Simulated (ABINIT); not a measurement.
## AlN (P6_3mc): a self-consistent loop beyond G0W0, cycle by cycle

Aim: iterate the self-energy on AlN (P6_3mc) and follow the gap from cycle to cycle.

Calculated with ABINIT 10.8.3; LDA and many-body steps on it, plane waves.

The database entry behind the starting cell differs from later determinations by our own check (inner coordinate u about 0.002 short), so it need not match the best structure at ambient conditions.

### 1. Starting point

It takes space group P6_3mc (No. 186, hexagonal). Conventional cell: a = 3.113 Å, b = 3.113 Å, c = 4.981 Å, α = 90.00°, β = 90.00°, γ = 120.00°. Nearest to Al lie 4 N at 1.89 Å. Nearest to N lie 4 Al at 1.89 Å. Farther neighbours and most contacts between anions are not listed.

The cell and positions come from the Crystallography Open Database and are kept as given unless a step says otherwise.

### 2. Empty states on the mesh, 3×3×2 mesh, 62 bands

This step: ABINIT 10.8.3; DFT, LDA, plane waves, norm-conserving pseudopotentials.

The sums over transitions need many empty states on a uniform mesh; this step solves for them.

run.abi

```
acell 3*1.0 Angstrom
rprim 
  3.113000000011 -0.000000000003 0.000000000000
  -1.556500000003 2.695937081992 0.000000000000
  0.000000000000 0.000000000000 4.981000000000
ntypat 2
znucl 13 7
natom 4
typat 1 1 2 2
xred 
  0.333333333333 0.666666666667 0.000000000000
  0.666666666667 0.333333333333 0.500000000000
  0.333333333333 0.666666666667 0.380000000000
  0.666666666667 0.333333333333 0.880000000000
pp_dirpath "pseudos"
pseudos "Al.upf, N.upf"
ecut 36
ngkpt 3 3 2
nshiftk 1
shiftk 0 0 0
kptopt 1
chksymbreak 0
iscf -2
irdden 1
istwfk *1
nband 62
nbdbuf 4
tolwfr 1e-09
nstep 60
prtvol 0
indata_prefix "in"
outdata_prefix "out"
tmpdata_prefix "tmp"
```

Command:

```sh
$ OMP_NUM_THREADS=1 mpirun -n 4 abinit run.abi > log
```

Numbers of over 12 decimals in the logs are rounded to 6 here.

Log:

```text
.Version 10.8.3 of ABINIT. v10.8.2 released Aug 2026.

 Symmetries : space group P6_3 m c (#186); Bravais hP (primitive hexag.)
[... echo of the input left out ...]
== DATASET  1 ==================================================================
-   mpi_nproc: 4, omp_nthreads: 1 (-1 if OMP is not activated)

--- !DatasetInfo
iteration_state: {dtset: 1, }
dimensions: {natom: 4, nkpt: 6, mband: 62, nsppol: 1, nspinor: 1, nspden: 1, mpw: 2934, }
cutoff_energies: {ecut:  36.0, pawecutdg:  -1.0, }
[...]
1.66942    1.76957    1.84440    1.84440    1.93678    1.93678    2.01857    2.12135
   2.15116    2.18209    2.18209    2.22896    2.26812    2.26812    2.28534    2.28534
   2.29971    2.29971    2.37043    2.43081    2.47856    2.49550
 prteigrs : prtvol=0 or 1, do not print more k-points.

== END DATASET(S) ==============================================================
================================================================================

 -outvars: echo values of variables after computation  --------
            nband          62
             nkpt           6
          spgroup         186
 [... the other variables as echoed above ...]

 Calculation completed.
```

Elapsed: 8.2 s, on 4 MPI ranks of Arm Neoverse V2, shared host; peak memory 0.26 GiB.

Numbers from this step:

```yaml
gap: 4.255 eV
k_of_the_valence_top: 0, 0, 0
k_of_the_conduction_bottom: 0, 0, 0
least_direct_gap: 4.255 eV
k_points_computed: 6
lowest_point_of_the_top_converged_band_above_the_valence_top: 53.3648 eV
```

On this mesh the gap is 4.255 eV.

The density comes from a self-consistent run that is not shown.

### 3. Screening, 3×3×2 mesh, 58 bands, screening to 130.6 eV

The RPA dielectric matrix is built and inverted for each q.

This step: RPA screening on LDA, plane waves, norm-conserving pseudopotentials.

Changes to run.abi since step 2:

```diff
@@ -22,10 +22,11 @@
 chksymbreak 0
-iscf -2
-irdden 1
 istwfk *1
-nband 62
-nbdbuf 4
-tolwfr 1e-09
-nstep 60
-prtvol 0
+occopt 1
+irdwfk 1
+optdriver 3
+nband 58
+ecuteps 4.8
+inclvkb 2
+awtr 1
+symchi 1
 indata_prefix "in"
```

Log:

```text
.Version 10.8.3 of ABINIT. v10.8.2 released Aug 2026.

 Symmetries : space group P6_3 m c (#186); Bravais hP (primitive hexag.)
[... echo of the input left out ...]
== DATASET  1 ==================================================================
-   mpi_nproc: 4, omp_nthreads: 1 (-1 if OMP is not activated)

--- !DatasetInfo
iteration_state: {dtset: 1, }
dimensions: {natom: 4, nkpt: 6, mband: 58, nsppol: 1, nspinor: 1, nspden: 1, mpw: 2934, }
cutoff_energies: {ecut:  36.0, pawecutdg:  -1.0, }
electrons: {nelect:   1.60000000E+01, charge:   0.00000000E+00, occopt:   1.00000000E+00, tsmear:   1.00000000E-02, }

 SCREENING: Calculation of the susceptibility and dielectric matrices

 Based on a program developped by R.W. Godby, V. Olevano, G. Onida, and L. Reining.
 Incorporated in ABINIT by V. Olevano, G.-M. Rignanese, and M. Torrent.
.Using double precision arithmetic ; gwpc =  8

[... cell and pseudopotentials left out ...]
--------------------------------------------------------------------------------

 ==== K-mesh for the wavefunctions ====
 Number of points in the irreducible wedge :     6
[... list of points left out ...]
 Together with 12 symmetry operations and time-reversal symmetry
 yields    18 points in the full Brillouin Zone.

 ==== Q-mesh for the screening function ====
 Number of points in the irreducible wedge :     6
[... list of points left out ...]
 Together with 12 symmetry operations and time-reversal symmetry
 yields    18 points in the full Brillouin Zone.

 setmesh: FFT mesh size selected  =    20x   20x   36
          total number of points  =        14400

 vcoul_init : cutoff-mode = AUXILIARY_FUNCTION
 q-points for optical limit:   1
     1)      0.000010    0.000020    0.000030

- screening: taking advantage of time-reversal symmetry
- Maximum band index for partially occupied states nbvw = 8
- Remaining bands to be divided among processors   nbcw = 50
- Number of bands treated by each node ~12

 Number of electrons calculated from density =   16.0000; Expected =   16.0000
 average of density, n =  0.056718
 r_s =    1.6146
 omega_plasma =   22.9728 [eV]

 calculating chi0 at frequencies [eV] :
  1    0.000000E+00    0.000000E+00
  2    0.000000E+00    2.297283E+01

--------------------------------------------------------------------------------
  q-point number  1        q = ( 0.000000, 0.000000, 0.000000) [r.l.u.]
--------------------------------------------------------------------------------
[... chi0 elements left out ...]
 For q-point:  0.000010 0.000020 0.000030
  dielectric constant =   4.9997
  dielectric constant without local fields =   5.4669

  Average fulfillment of the sum rule on Im[epsilon] for q-point    1 :     64.71  [%]
[... wings left out ...]
  q-point number  2        q = ( 0.333333, 0.000000, 0.000000) [r.l.u.]
--------------------------------------------------------------------------------
[... chi0 elements left out ...]
  Average fulfillment of the sum rule on Im[epsilon] for q-point    2 :     72.42  [%]

 [... 4 further q-points ...]
```

Run time: 3.9 s. Hardware: 4 MPI ranks; peak memory 0.42 GiB.

Numbers from this step:

```yaml
eps_infinity_with_local_fields_on_this_mesh_along_the_program_s_q_direction: 5.000
the_same_without_local_fields: 5.467
plasma_frequency: 22.97 eV
plane_waves_in_the_screening_matrix: 135
```

Local fields lower ε∞ by 9 %. On a Γ-centred mesh this coarse the value itself is usually too large, while a short band sum pulls it down.

### 4. G0W0

The self-energy is evaluated for the states that the input lists, and the levels follow from it, in one-shot runs by the linearised quasiparticle equation.

This step: G0W0 on LDA, plane waves, norm-conserving pseudopotentials.

Changes to run.abi since step 3:

```diff
@@ -25,8 +25,15 @@
 irdwfk 1
-optdriver 3
+optdriver 4
 nband 58
+gwcalctyp 0
+ecutsigx 36
+symsigma 1
+nkptgw 1
+kptgw 
+  0.0000000000 0.0000000000 0.0000000000
+bdgw 
+  6 10
 ecuteps 4.8
-inclvkb 2
-awtr 1
-symchi 1
+irdscr 1
+ppmodel 1
 indata_prefix "in"
```

Log:

```text
.Version 10.8.3 of ABINIT. v10.8.2 released Aug 2026.

 Symmetries : space group P6_3 m c (#186); Bravais hP (primitive hexag.)
[... echo of the input left out ...]
== DATASET  1 ==================================================================
-   mpi_nproc: 4, omp_nthreads: 1 (-1 if OMP is not activated)

--- !DatasetInfo
iteration_state: {dtset: 1, }
dimensions: {natom: 4, nkpt: 6, mband: 58, nsppol: 1, nspinor: 1, nspden: 1, mpw: 2934, }
cutoff_energies: {ecut:  36.0, pawecutdg:  -1.0, }
electrons: {nelect:   1.60000000E+01, charge:   0.00000000E+00, occopt:   1.00000000E+00, tsmear:   1.00000000E-02, }

 SIGMA: Calculation of the GW corrections

 Based on a program developped by R.W. Godby, V. Olevano, G. Onida, and L. Reining.
 Incorporated in ABINIT by V. Olevano, G.-M. Rignanese, and M. Torrent.
.Using double precision arithmetic ; gwpc =  8

[... cell and pseudopotentials left out ...]
--------------------------------------------------------------------------------

 ==== K-mesh for the wavefunctions ====
 Number of points in the irreducible wedge :     6
[... list of points left out ...]
 Together with 12 symmetry operations and time-reversal symmetry
 yields    18 points in the full Brillouin Zone.

 ==== Q-mesh for screening function ====
 Number of points in the irreducible wedge :     6
[... list of points left out ...]
 Together with 12 symmetry operations and time-reversal symmetry
 yields    18 points in the full Brillouin Zone.

 vcoul_init : cutoff-mode = AUXILIARY_FUNCTION
 q-points for optical limit:   1
     1)      0.000010    0.000020    0.000030
 setmesh: FFT mesh size selected  =    27x   27x   54
          total number of points  =        39366

 Number of electrons calculated from density =   16.0000; Expected =   16.0000
 average of density, n =  0.056718
 r_s =    1.6146
 omega_plasma =   22.9728 [eV]

 === KS Band Gaps ===
  >>>> For spin  1
   Minimum direct gap =   4.2550 [eV], located at k-point      :   0.0000  0.0000  0.0000
   Fundamental gap    =   4.2550 [eV], Top of valence bands at :   0.0000  0.0000  0.0000
                                       Bottom of conduction at :   0.0000  0.0000  0.0000
 SIGMA fundamental parameters:
 PLASMON POLE MODEL  1
 number of plane-waves for SigmaX                 2863
 number of plane-waves for SigmaC and W            135
 number of plane-waves for wavefunctions          2863
 number of bands                                    58
 number of independent spin polarizations            1
 number of spinorial components                      1
 number of k-points in IBZ                           6
 number of q-points in IBZ                           6
 number of symmetry operations                      12
 number of k-points in BZ                           18
 number of q-points in BZ                           18
 number of frequencies for dSigma/dE                 9
 frequency step for dSigma/dE [eV]                0.25
 number of omega for Sigma on real axis              0
 max omega for Sigma on real axis  [eV]           0.00
 zcut for avoiding poles [eV]                     0.10

 EPSILON^-1 parameters (SCR file):
 dimension of the eps^-1 matrix on file            135
 dimension of the eps^-1 matrix used               135
 number of plane-waves for wavefunctions          2863
 number of bands                                    58
 number of q-points in IBZ                           6
 number of frequencies                               2
 number of real frequencies                          1
 number of imag frequencies                          1

 matrix elements of self-energy operator (all in [eV])

 Perturbative Calculation

--- !SelfEnergy_ee
iteration_state: {dtset: 1, }
kpoint     : [   0.000,    0.000,    0.000, ]
spin       : 1
KS_gap     :    4.255
QP_gap     :    5.597
Delta_QP_KS:    1.342
data: !SigmaeeData |
     Band     E0 <VxcDFT>   SigX SigC(E0)      Z dSigC/dE  Sig(E)    E-E0       E
        6   5.481 -16.826 -20.889   3.624   0.792  -0.263 -17.174  -0.348   5.134
        7   5.481 -16.826 -20.889   3.624   0.792  -0.263 -17.174  -0.348   5.134
        8   5.659 -16.916 -20.711   3.451   0.793  -0.261 -17.189  -0.273   5.386
        9   9.914 -12.734  -7.790  -3.638   0.818  -0.222 -11.665   1.069  10.983
       10  12.222 -11.070  -5.601  -4.095   0.827  -0.209  -9.934   1.135  13.357

== END DATASET(S) ==============================================================
================================================================================

 -outvars: echo values of variables after computation  --------
           etotal      0.0000000000E+00
            nband          58
             nkpt           6
          spgroup         186
 [... the other variables as echoed above ...]

 Calculation completed.
```

It took 2.3 s on 4 MPI ranks; peak memory 0.1 GiB; 8.7 s of CPU time.

This step gave:

```yaml
g0w0_gap_on_the_points_computed: 5.597 eV
starting_gap_on_the_mesh: 4.255 eV
k_of_the_valence_top: 0, 0, 0
k_of_the_conduction_bottom: 0, 0, 0
z_at_the_valence_top: 0.793
z_at_the_conduction_bottom: 0.818
least_direct_g0w0_gap_on_the_computed_points: 5.597 eV
```

The gap on the mesh goes from 4.26 eV to 5.60 eV, a correction of +1.34 eV.

### 5. evGW0, cycle 1

This step: evGW0 on LDA, plane waves, norm-conserving pseudopotentials.

Changes to run.abi since step 4:

```diff
@@ -27,10 +27,20 @@
 nband 58
-gwcalctyp 0
+gwcalctyp 10
 ecutsigx 36
 symsigma 1
-nkptgw 1
+nkptgw 6
 kptgw 
   0.0000000000 0.0000000000 0.0000000000
+  0.3333333333 0.0000000000 0.0000000000
+  0.3333333333 0.3333333333 0.0000000000
+  0.0000000000 0.0000000000 0.5000000000
+  0.3333333333 0.0000000000 0.5000000000
+  0.3333333333 0.3333333333 0.5000000000
 bdgw 
-  6 10
+  1 22
+  1 22
+  1 22
+  1 22
+  1 22
+  1 22
 ecuteps 4.8
```

Log:

```text
.Version 10.8.3 of ABINIT. v10.8.2 released Aug 2026.

 Symmetries : space group P6_3 m c (#186); Bravais hP (primitive hexag.)
[... echo of the input left out ...]
== DATASET  1 ==================================================================
-   mpi_nproc: 4, omp_nthreads: 1 (-1 if OMP is not activated)

--- !DatasetInfo
iteration_state: {dtset: 1, }
dimensions: {natom: 4, nkpt: 6, mband: 58, nsppol: 1, nspinor: 1, nspden: 1, mpw: 2934, }
cutoff_energies: {ecut:  36.0, pawecutdg:  -1.0, }
electrons: {nelect:   1.60000000E+01, charge:   0.00000000E+00, occopt:   1.00000000E+00, tsmear:   1.00000000E-02, }

 SIGMA: Calculation of the GW corrections

 Based on a program developped by R.W. Godby, V. Olevano, G. Onida, and L. Reining.
 Incorporated in ABINIT by V. Olevano, G.-M. Rignanese, and M. Torrent.
.Using double precision arithmetic ; gwpc =  8

[... cell and pseudopotentials left out ...]
--------------------------------------------------------------------------------

 ==== K-mesh for the wavefunctions ====
 Number of points in the irreducible wedge :     6
[... list of points left out ...]
 Together with 12 symmetry operations and time-reversal symmetry
 yields    18 points in the full Brillouin Zone.

 ==== Q-mesh for screening function ====
 Number of points in the irreducible wedge :     6
[... list of points left out ...]
 Together with 12 symmetry operations and time-reversal symmetry
 yields    18 points in the full Brillouin Zone.

 vcoul_init : cutoff-mode = AUXILIARY_FUNCTION
 q-points for optical limit:   1
     1)      0.000010    0.000020    0.000030
 setmesh: FFT mesh size selected  =    27x   27x   54
          total number of points  =        39366

 Number of electrons calculated from density =   16.0000; Expected =   16.0000
[...]
data: !SigmaeeData |
     Band     E_DFT   <VxcDFT>   E(N-1)  <Hhartree>   SigX  SigC[E(N-1)]    Z     dSigC/dE  Sig[E(N)]  DeltaE  E(N)_pert E(N)_diago
[...]
--- !SelfEnergy_ee
iteration_state: {dtset: 1, }
kpoint     : [   0.333,    0.333,    0.500, ]
spin       : 1
KS_gap     :    8.117
QP_gap     :    9.831
Delta_QP_KS:    1.714
data: !SigmaeeData |
     Band     E_DFT   <VxcDFT>   E(N-1)  <Hhartree>   SigX  SigC[E(N-1)]    Z     dSigC/dE  Sig[E(N)]  DeltaE  E(N)_pert E(N)_diago
[...]
21    28.662   -11.868    28.662    40.530    -3.718    -6.576     0.713    -0.403   -10.746     1.122    29.784    30.236
       22    28.662   -11.868    28.662    40.530    -3.718    -6.576     0.713    -0.403   -10.746     1.122    29.784    30.236

 New Fermi energy :        3.038156E-01 Ha ,    8.267244E+00 eV
 New Exchange energy :    -6.180665E+00 Ha ,   -1.681845E+02 eV

 === QP Band Gaps ===
  >>>> For spin  1
   Minimum direct gap =   5.9053 [eV], located at k-point      :   0.0000  0.0000  0.0000
   Fundamental gap    =   5.9053 [eV], Top of valence bands at :   0.0000  0.0000  0.0000
                                       Bottom of conduction at :   0.0000  0.0000  0.0000

 writing QP data on file : out_QPS

 Convergence of QP corrections
 >>>>> For spin  1 <<<<<
.  kptgw no:  1; Maximum DeltaE = (   1.670   0.000) for band index: 11
.  kptgw no:  2; Maximum DeltaE = (   1.552  -0.001) for band index: 12
.  kptgw no:  3; Maximum DeltaE = (   1.612  -0.000) for band index: 13
.  kptgw no:  4; Maximum DeltaE = (   1.387  -0.014) for band index: 19
.  kptgw no:  5; Maximum DeltaE = (   1.588  -0.000) for band index: 13
.  kptgw no:  6; Maximum DeltaE = (   1.727   0.003) for band index: 13

== END DATASET(S) ==============================================================
================================================================================

 -outvars: echo values of variables after computation  --------
           etotal      0.0000000000E+00
            nband          58
             nkpt           6
          spgroup         186
 [... the other variables as echoed above ...]

 Calculation completed.
```

Run time: 17 s. Hardware: 4 MPI ranks; peak memory 0.76 GiB.

This step gave:

- quasiparticle gap on the mesh: 5.905 eV
- gap of the density functional on the mesh: 4.255 eV
- k of the valence top: 0, 0, 0
- k of the conduction bottom: 0, 0, 0
- Z at the valence top: 0.793
- Z at the conduction bottom: 0.818
- least direct quasiparticle gap on the computed points: 5.905 eV

Against G0W0 in ABINIT (3×3×2 mesh, 58 bands, screening to 130.6 eV, Godby-Needs plasmon pole), the gap moves by +0.308 eV. This first cycle still uses the starting levels; it takes the full correction, at all points of the mesh, and its linearised value is 5.597 eV.

### 6. evGW0, cycle 2

The corrected levels of the last cycle go back in.

Changes to run.abi since step 5:

```diff
@@ -48,2 +48,3 @@
 ppmodel 1
+irdqps 1
 indata_prefix "in"
```

Log:

```text
.Version 10.8.3 of ABINIT. v10.8.2 released Aug 2026.

 Symmetries : space group P6_3 m c (#186); Bravais hP (primitive hexag.)
[... echo of the input left out ...]
== DATASET  1 ==================================================================
-   mpi_nproc: 4, omp_nthreads: 1 (-1 if OMP is not activated)

--- !DatasetInfo
iteration_state: {dtset: 1, }
dimensions: {natom: 4, nkpt: 6, mband: 58, nsppol: 1, nspinor: 1, nspden: 1, mpw: 2934, }
cutoff_energies: {ecut:  36.0, pawecutdg:  -1.0, }
[...]
.  kptgw no:  4; Maximum DeltaE = (   0.122   0.059) for band index:  2
.  kptgw no:  5; Maximum DeltaE = (   0.125  -0.008) for band index:  2
.  kptgw no:  6; Maximum DeltaE = (  -0.154  -0.000) for band index: 14

== END DATASET(S) ==============================================================
================================================================================

 -outvars: echo values of variables after computation  --------
           etotal      0.0000000000E+00
            nband          58
             nkpt           6
          spgroup         186
 [... the other variables as echoed above ...]

 Calculation completed.
```

It took 17 s on 4 MPI ranks; peak memory 0.76 GiB; 69 s of CPU time.

Numbers from this step:

* quasiparticle gap on the mesh: 5.822 eV
* gap of the density functional on the mesh: 4.255 eV
* k of the valence top: 0, 0, 0
* k of the conduction bottom: 0, 0, 0
* least direct quasiparticle gap on the computed points: 5.822 eV

Against the cycle before, the gap moves by −0.083 eV.

### 7. evGW0, cycle 3

run.abi is that of step 6.

Log:

```text
.Version 10.8.3 of ABINIT. v10.8.2 released Aug 2026.

 Symmetries : space group P6_3 m c (#186); Bravais hP (primitive hexag.)
[... echo of the input left out ...]
== DATASET  1 ==================================================================
-   mpi_nproc: 4, omp_nthreads: 1 (-1 if OMP is not activated)

--- !DatasetInfo
iteration_state: {dtset: 1, }
dimensions: {natom: 4, nkpt: 6, mband: 58, nsppol: 1, nspinor: 1, nspden: 1, mpw: 2934, }
cutoff_energies: {ecut:  36.0, pawecutdg:  -1.0, }
[...]
.  kptgw no:  4; Maximum DeltaE = (  -0.017   0.019) for band index:  1
.  kptgw no:  5; Maximum DeltaE = (  -0.044   0.007) for band index:  1
.  kptgw no:  6; Maximum DeltaE = (  -0.042   0.010) for band index:  1

== END DATASET(S) ==============================================================
================================================================================

 -outvars: echo values of variables after computation  --------
           etotal      0.0000000000E+00
            nband          58
             nkpt           6
          spgroup         186
 [... the other variables as echoed above ...]

 Calculation completed.
```

Wall time 17 s (4 MPI ranks); peak memory 0.76 GiB.

This step gave:

```
quasiparticle gap on the mesh                         : 5.823 eV
gap of the density functional on the mesh             : 4.255 eV
k of the valence top                                  : 0, 0, 0
k of the conduction bottom                            : 0, 0, 0
least direct quasiparticle gap on the computed points : 5.823 eV
```

Against the cycle before, the gap moves by +0.001 eV.

(Part 1 of 3 ends here.)

[Paths, hosts, dates, memory and timing lines, banners, echoed tables and standing remarks are left out of the program output.]

[Logs are printed without paths, hosts, clocks, repeated set-up lines and the standing remarks that a program may print on its own settings, such as how far it seeks lower states.]

[Runs of the session that timed out or met a known fault of the program may be left out.]

[Hosts, paths, dates, database ids (printed as entryN), source tags and the programs' standing remarks are cut or masked in the printed files.]

[G0W0 gaps are taken among the corrected bands and points alone; a level outside them can change the order at an edge.]

[Where the unnamed code stands beside ABINIT at settings called matched, ABINIT's density can come from a denser mesh and the files from another edition; pairs whose starting gaps differed by over 0.03 eV were left out, so agreement reads better than it is.]
